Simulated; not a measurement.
# The substitutional impurity Fe_Si in SiC (P6_3mc) at charge 0, part 2 of 2

One charge state (0) of a substitutional impurity in SiC (P6_3mc), run in a cell of 108 host atoms with 1 Si taken out and 1 Fe put in.

Plane-wave PAW DFT, r2SCAN; relaxation and single points of a defect supercell.

So far: The starting structure; Relaxing the atoms, r2SCAN.

## Step 3: Single point

Level of this step: plane-wave PAW DFT, r2SCAN; single point of a neutral defect supercell on the structure relaxed with r2SCAN; PAW set soft_1.

Defect states can disperse in a cell of this size, so the energy is taken again at a 2×2×2 shifted mesh, on the relaxed structure. This run also reports how far each state near the gap is spread, and the spin density at the nuclei.

The sampling is now a 2×2×2 shifted mesh.

The input, q0_M2.point/input.yaml:

```yaml
crystal:
  checkpoint: "../q0_M2.relax.run"
  host: checkpoint
basis:
  ecutwfc: 500
  xc_grid: 2
hamiltonian:
  xc: r2scan
  pseudopotentials: { kind: paw, paw: { folder: soft_1 } }
kpoints:
  mp_grid: { grid: [2, 2, 2], shift: [0.5, 0.5, 0.5] }
magnetization:
  spin_polarized: true
  initial_magnetization: 2
  spin_locking: { lock_magnetization: hard }
scf:
  occupations: { method: fermi_dirac, width: 0.01 }
  max_iter: 80
output:
  forces: true
  eigenvalues: true
  charged_corrections:
    epsilon: [7.09, 7.09, 7.35]
    static_epsilon: [10.43, 10.43, 10.95]
    defect_position: [0.666667, 0.666667, 0.499722]
  eigenstates: { localisation: true }
  populations: true
  efg: {}
  band_densities: [{ bands: [v1, v1] }, { bands: [c1, c1] }]
  write_density: true
  write_potential: true
  volumetric_format: npy
checkpoint:
  read: "../q0_M2.relax.run"
  write: "../q0_M2.point.run"
  compress: false
  write_wavefunctions: false
  write_every: 100000
```

The run is started by

```bash
$ dft run input.yaml --threads 4 --pin off --max-ram 15073MiB --backend cpu --events-out ev --progress --plain --runs-dir out
```

Numbers of over 12 decimals in the logs are rounded to 6 here.

The log of the run:

```text
[...]
crystal.checkpoint: the structure is that of <dir>, a `relax` run, at its step 7: its result, under r2scan at a charge of 0 e; 108 atoms read, 0 with a starting moment; crystal.structure_sha256 for this input is
[...]
Crystal: 108 atoms, lattice volume = 1116.095 Å³
Basis set: ecut = 500 eV, 28399 PW (Γ), exchange–correlation on 144×144×240 points (8 copies of the dense FFT grid, shifted against one another)
Bands: 331, of which v1, the nominal top of the filled ones, is band 222 counted from 1 (221 counted from 0)
Symmetry: 1 space group operations
[...]
k-points: 4 of 8 (time reversal used)
[...]
Stability of the state it starts from, as read at its close in the collinear treatment: not read, because the mixer in use, unlike msr1, does not test its closes by its own steps (another_mixer); its run was given moments
Starting moments: Σ|m| = 2 μB on 108 of 108 sites; this step starts from the density that it was given
[...]
SCF iter  16: F=-51974.496239 eV  HF=-51974.496239 eV  |F-HF|=6.63e-8  |Δ(HF+E_count)|=   1.52e-7  Δρ=1.84e-6 (↑1.65e-6 ↓1.84e-6)  dr2=4.77e-8  dr2_τ=5.20e-10  dr2_m=3.38e-9  M=2.000 μB ∫|m|=2.692 μB  ethr=1.65e-11  ⟨swp⟩=10.1  Hψ=15174  notcnv=0
SCF 1 converged in 16 iterations: F = -51974.496239 eV  dr2 = 4.77e-8
[...]
this state was not tested for a lower state beside it, because the mixer in use, unlike msr1, does not test its closes by its own steps (another_mixer; see scf.mixing.algorithm and scf.lower_state_search)
SCF converged after 16 iterations
Magnetization: 2.0000 μB (223.0000 up, 221.0000 down)
Absolute magnetization: 2.6980 μB (∫|ρ↑−ρ↓|, with the PAW one-centre terms)
[...]
Per-site moments (μB) at R_I (Å): [(8.73977208861085e-6, 0.776448), (2.2714515810791526e-5, 0.775738), (0.000282995, 0.776248), [... 105 left out ...]
Free energy (F): -51974.496239 eV
[...]
Internal energy: -51974.495103 eV  (E = F + TS)
E sigma→0 (E₀):  -51974.495671 eV
Entropy (-TS):   -0.001136 eV (-0.011 meV/atom)
Fermi energy:    10.638716 (↑ 10.638716, ↓ 10.694983) eV
[...]
--- Forces (eV/Å), atoms counted from 1 ---
  atom   1  Si     0.04715891    -0.03396041     0.06295897
  atom   2  Si    -0.04063151     0.02854375    -0.01086298
  [... 26 atoms left out ...]
  atom  29  Si     0.14334826    -0.09295961    -0.06195790
  [... 20 atoms left out ...]
  atom  50  Si    -0.02511577     0.32703543    -0.05666277
  atom  51  Si     0.05136054     0.00473487     0.19462156
  [... 7 atoms left out ...]
  atom  59  C      0.20115703     0.13547792     0.17668912
  [... 11 atoms left out ...]
  atom  71  C     -0.09861437     0.05895029     0.22056859
  [... 17 atoms left out ...]
  atom  89  Si     0.20011729    -0.10534921    -0.11714704
  [... 8 atoms left out ...]
  atom  98  Si    -0.19687709    -0.12234492    -0.00563921
  [... 2 atoms left out ...]
  atom 101  Fe     0.14446356     0.01231855    -0.01572732
  [... 2 atoms left out ...]
  atom 104  C     -0.16674722    -0.18932986    -0.42217412
  [... 2 atoms left out ...]
  atom 107  C     -0.01620564    -0.25946032     0.53074847
  [... 1 atom left out ...]
  max |Σ_I F_I| component: 9.69e-2 eV/Å
--- PAW observables at the nuclei: V_zz in 10²¹ V/m², potentials from the cell's mean, atoms counted from 1 ---
  [... 56 lines on atoms farther from the defect left out ...]
  atom  29  Si V_zz =    +0.529941   η = 0.7832   by run symmetry: allowed
            electrostatic potential = -1361.497117 V   contact ρ = 12850.893747 e/Å³   contact ρ_s (e/Å³): all electrons +0.026249, valence +0.024795
  [... 40 lines on atoms farther from the defect left out ...]
  atom  50  Si V_zz =    +0.704587   η = 0.1060   by run symmetry: allowed
[...]
atom  51  Si V_zz =    +0.485407   η = 0.5467   by run symmetry: allowed
[...]
atom  59  C  V_zz =    +0.819937   η = 0.2621   by run symmetry: allowed
[...]
atom  71  C  V_zz =    +1.298238   η = 0.3028   by run symmetry: allowed
[...]
atom  89  Si V_zz =    +0.552959   η = 0.6347   by run symmetry: allowed
[...]
atom  98  Si V_zz =    +0.749724   η = 0.3798   by run symmetry: allowed
[...]
atom 101  Fe V_zz =   +15.769836   η = 0.3619   by run symmetry: allowed
[...]
atom 104  C  V_zz =    +0.587141   η = 0.8840   by run symmetry: allowed
[...]
atom 107  C  V_zz =    -0.417084   η = 0.9028   by run symmetry: allowed
[...]
--- Band table (eV; the first three rows and the last of 8) ---
[...]
[... further k-points left out ...]
--- Löwdin populations: 108 sites ---
  site symbol       q [e]    m [muB]
     0     Si      2.9326     0.0001
     1     Si      2.9320     0.0002
  [... 26 atoms left out ...]
    28     Si      2.9682     0.0058
  [... 20 atoms left out ...]
    49     Si      2.9446     0.0129
    50     Si      2.9684     0.0107
  [... 7 atoms left out ...]
    58      C      4.9298    -0.0777
  [... 11 atoms left out ...]
    70      C      4.8786    -0.1220
  [... 17 atoms left out ...]
    88     Si      2.9664     0.0084
  [... 8 atoms left out ...]
    97     Si      2.9489     0.0091
  [... 2 atoms left out ...]
   100     Fe     14.9750     2.0198
  [... 2 atoms left out ...]
   103      C      4.9558    -0.0122
  [... 2 atoms left out ...]
   106      C      4.9790     0.0058
  [... 1 atom left out ...]
  spilling = 0.009964 (of n_electrons = 444.000000)
--- Band densities, each state counted as filled ---
  window                                       electrons  max residual (eV)  cut levels
  bands: [v1, v1]                    1.000000 + 1.000000             3.1e-4           0
  bands: [c1, c1]                    1.000000 + 1.000000             3.6e-4           0
```

Run time: 12 min. Hardware: 4 threads of Arm Neoverse V2, shared host; peak memory 9.4 GiB; 43 min of CPU time.

Under r2SCAN at a 2×2×2 shifted mesh the largest force component on this structure is 0.53 eV/Å, so it isn't at rest in these settings.

States next to the filling edge at the first k-point, on the run's own zero (eigenstates.tsv). The participation number counts the atoms that a state is spread over, of 108; bands count from 0.

```csv
spin,band,energy (eV),occupation,participation,largest share on,share
down,215,8.775,1.00,71.1,C8,0.03
down,216,8.904,1.00,74.5,C7,0.02
down,217,8.945,1.00,73.8,C94,0.02
down,218,9.011,1.00,74.8,C103,0.03
down,219,9.144,1.00,78.0,C10,0.02
down,220,10.264,1.00,1.8,Fe101,0.73
down,221,11.195,0.00,1.7,Fe101,0.76
down,222,11.441,0.00,5.2,Fe101,0.42
down,223,11.523,0.00,4.1,Fe101,0.48
down,224,12.099,0.00,4.8,Fe101,0.45
down,225,12.403,0.00,81.0,Fe101,0.04
up,217,8.862,1.00,70.7,Fe101,0.04
up,218,8.929,1.00,58.8,Fe101,0.07
up,219,8.991,1.00,73.2,C103,0.03
up,220,9.130,1.00,70.4,Fe101,0.05
up,221,9.243,1.00,4.9,Fe101,0.44
up,222,10.256,1.00,6.0,Fe101,0.35
up,223,10.681,0.01,6.6,Fe101,0.32
up,224,10.840,0.00,5.8,Fe101,0.36
up,225,12.359,0.00,92.8,Si16,0.02
up,226,12.413,0.00,86.6,Si4,0.02
up,227,12.637,0.00,93.9,Si39,0.02
```

Under r2SCAN at the first k-point of a 2×2×2 shifted mesh, the highest filled state is spin down, spread over 2 of 108 atoms, and the lowest empty one, 0.42 eV above it, is spin up, spread over 7 of 108 atoms.

Valence electrons by atom (Löwdin), nearest atoms first, with the excess over far atoms of the same element, which can also hold differences between inequivalent host sites (the log counts sites from 0):

```
 atom  distance from the centre (Å)  electrons  excess
Fe101                          0.02     14.975       -
 C104                          1.91      4.956  -0.021
  C71                          1.92      4.879  -0.098
  C59                          1.93      4.930  -0.047
 C107                          1.95      4.979   0.002
 Si89                          3.06      2.966   0.024
 Si29                          3.07      2.968   0.026
 Si98                          3.07      2.949   0.006
```

The largest moments in the atoms' spheres: Fe101 1.78, C71 -0.07, C59 -0.05, C104 -0.02, C107 -0.01, C35 -0.01 μB.

Contact couplings A = (2/3) μ0 ge μB gN μN ρs / (2S h), for each element's most abundant magnetic isotope:

```csv
atom,isotope,distance from the centre (Å),contact spin density (e/Å³),A (MHz)
Si53,29Si,3.08,0.317,-20.9
Si63,29Si,3.08,0.286,-18.9
C71,13C,1.92,-0.213,-17.8
Si5,29Si,3.09,0.249,-16.4
C11,13C,4.74,0.143,11.9
Si65,29Si,3.08,0.178,-11.7
Si77,29Si,3.09,0.133,-8.8
C59,13C,1.93,-0.104,-8.6
Si51,29Si,3.08,0.131,-8.6
Si98,29Si,3.07,0.117,-7.7
```

Spin density in the ac plane at fractional y = 0.667, through the centre, with atoms of Si and C and Fe within 0.45 Å of it.

Ten even steps from '0' (0.0 e/Å³) to '9' (2.7 e/Å³), each cell a mean:
```
00000000000000000000000000
00000000000000000000000000
00000000000000000000000000
00000000000000000000000000
00000000000000000000000000
00000000000000000000000000
00000000000000000000000000
00000000000000000000000000
00000000000000000000000000
00000000000000000000000000
00000000000000000100000000
00000000000000004971000000
00000000000000003630000000
00000000000000000000000000
00000000000000000000000000
00000000000000000000000000
00000000000000000000000000
00000000000000000000000000
00000000000000000000000000
00000000000000000000000000
00000000000000000000000000
00000000000000000000000000
00000000000000000000000000
00000000000000000000000000
```
Columns run along a (9.2 Å), rows up along c (15.1 Å). Atoms in or near the plane, at fractional coordinates: Si at (0.00, 0.50), Si at (0.00, 0.00), C at (0.00, 0.87), C at (0.00, 0.37), Si at (0.33, 0.50), Si at (0.33, 0.00), C at (0.33, 0.87), C at (0.33, 0.37), Fe at (0.67, 0.50), Si at (0.67, 0.00), C at (0.67, 0.87), C at (0.67, 0.37).

Electrostatic potential energy in the ac plane at fractional y = 0.667, through the centre, with atoms of Si and C and Fe within 0.45 Å of it. With pseudopotentials it is smooth inside the atoms' cores, unlike the true potential.

Values in eV, 13 rows by 16 columns, each cell a mean:
```
-11   1  11   9  -5 -11  -5   9  11   1 -11  -9   6  11   6  -9
-28   2   6   7  -7 -29  -9   7   7   2 -27 -20   6   6   7 -19
  8   9   4   6  10   8  10   6   4   9   9   9   7   3   8   9
 13  11   7   8  12  13  12   8   7  11  13  13  10   7  10  12
 11   9   3   4  10  11  10   5   3   8  11  11   7   3   7  11
  0   8  10  10   5  -1   5  10  10   8  -2   1  10  11   9   2
-17  -8   9   7 -17 -15 -16   7  10 -10 -33 -31   0  10   1 -20
-14   6  11  11  -1 -15   0  11  11   6 -13  -7  10  11   9  -8
-13   4   2   4  -2 -14  -1   4   2   3 -13  -8   6   1   5  -8
 13  12   9  10  12  13  12  10   9  12  13  13  11   9  11  13
 12   9   2   4  10  12  10   4   2   9  12  11   6   1   6  11
 10  10   8   9  10  10  10   9   8  10  10  10   9   8  10  10
-12  -3   9   8  -9 -11  -9   7   9  -2 -12 -12   3   9   4 -13
```
Columns run along a (9.2 Å; values clipped at the 3rd and 97th percentile), rows up along c (15.1 Å). Atoms in or near the plane, at fractional coordinates: Si at (0.00, 0.50), Si at (0.00, 0.00), C at (0.00, 0.87), C at (0.00, 0.37), Si at (0.33, 0.50), Si at (0.33, 0.00), C at (0.33, 0.87), C at (0.33, 0.37), Fe at (0.67, 0.50), Si at (0.67, 0.00), C at (0.67, 0.87), C at (0.67, 0.37).

Valence density in the ac plane at fractional y = 0.667, through the centre, with atoms of Si and C and Fe within 0.45 Å of it. It is the smooth field of the valence electrons, not physical close to the nuclei.

Ten steps, logarithmic in the rise over the least value, from '0' (0 e/Å³) to '9' (20 e/Å³), each cell a mean:
```
11111111111111111111111111
33100012332100013332100123
44311124444211134443211234
44321223443211234443211234
11111111111111111111111111
00011100000011100000111100
00122210000122210001222200
00123210001233210001233210
00011110000111100000111100
00011100000011100000011100
11122221111122123432112211
01222221112222248995222221
11110111111110137874100111
33100012332100013332000123
44311124443211134443211234
44321223443211234443211234
11111111111111111111111111
00011100000011100000111100
00122210000122210001222200
00123210001233210001233210
00011110000111100000111100
00011100000011100000111100
11222221111222211111222211
01222221012222221012222221
```
Columns run along a (9.2 Å), rows up along c (15.1 Å). Atoms in or near the plane, at fractional coordinates: Si at (0.00, 0.50), Si at (0.00, 0.00), C at (0.00, 0.87), C at (0.00, 0.37), Si at (0.33, 0.50), Si at (0.33, 0.00), C at (0.33, 0.87), C at (0.33, 0.37), Fe at (0.67, 0.50), Si at (0.67, 0.00), C at (0.67, 0.87), C at (0.67, 0.37).

From the caveats of place-levels on the r2SCAN run of this state at a 2×2×2 shifted mesh, each cut to its opening words:

- charge 0 (2 μB): flagged: stability check not made

## Step 4: What came out

* charge: 0
* total moment: 2.00 μB, locked in the input
* energy over the lowest state of this charge, uncorrected: 0.45 eV
* energy gained in the first finished relaxation of this state as set up: 3.62 eV, from the randomly displaced start
* largest displacement from the ideal sites: 0.07 Å
* neighbours of Fe101: C 1.91, C 1.93, C 1.94, C 1.94, Si 3.06, Si 3.07, Si 3.07, Si 3.07, Si 3.07, Si 3.08, Si 3.08, Si 3.08, Si 3.09, Si 3.09 Å
* move of Fe101 off its site: 0.01 Å
* highest filled state at the first k-point: spin down, spread over 2 of 108 atoms
* lowest empty state at the first k-point: 0.42 eV above it, spin up, spread over 7 of 108 atoms
* largest moment in an atom's sphere: 1.78 μB on Fe101

At charge 0 the cell relaxes by 3.62 eV from its start (a figure that depends in part on that start) in its first finished relaxation; after the last one (r2SCAN) atoms stand up to 0.07 Å from the ideal sites; at the first k-point the highest filled state is spread over 2 of 108 atoms and the lowest empty one lies 0.42 eV above it. place-levels (r2SCAN) holds charge 0 at 0 μB (lowest) and 2 μB (0.45 eV over the lowest), and puts (+1/0) at 0.44 eV above the valence top, with a gap of 2.37 eV. Another run of this charge, with another spin or start, lies 0.45 eV lower under r2SCAN at a 2×2×2 shifted mesh, so this is not the ground state. The energy fell by 3.618 eV from the randomly displaced start; against the sites as typed, C107 ends farthest off, by 0.07 Å, once the mean shift is taken out. Limits: r2SCAN makes the gap too small and tends to spread out bound carriers; force components of up to 0.53 eV/Å remain in a run at the final settings.

[Logs are printed without paths, hosts, clocks, repeated set-up lines and the standing remarks that a program may print on its own settings, such as how far it seeks lower states.]

[Hosts, paths, dates, database ids (printed as entryN), source tags and the programs' standing remarks are cut or masked in the printed files.]

[A defect's name tells the site on which it was built; relaxed atoms can leave that site.]

[For some hosts the program warned that the k-mesh of the response run may be too coarse for force constants and the static dielectric constant; such warnings are not shown here.]
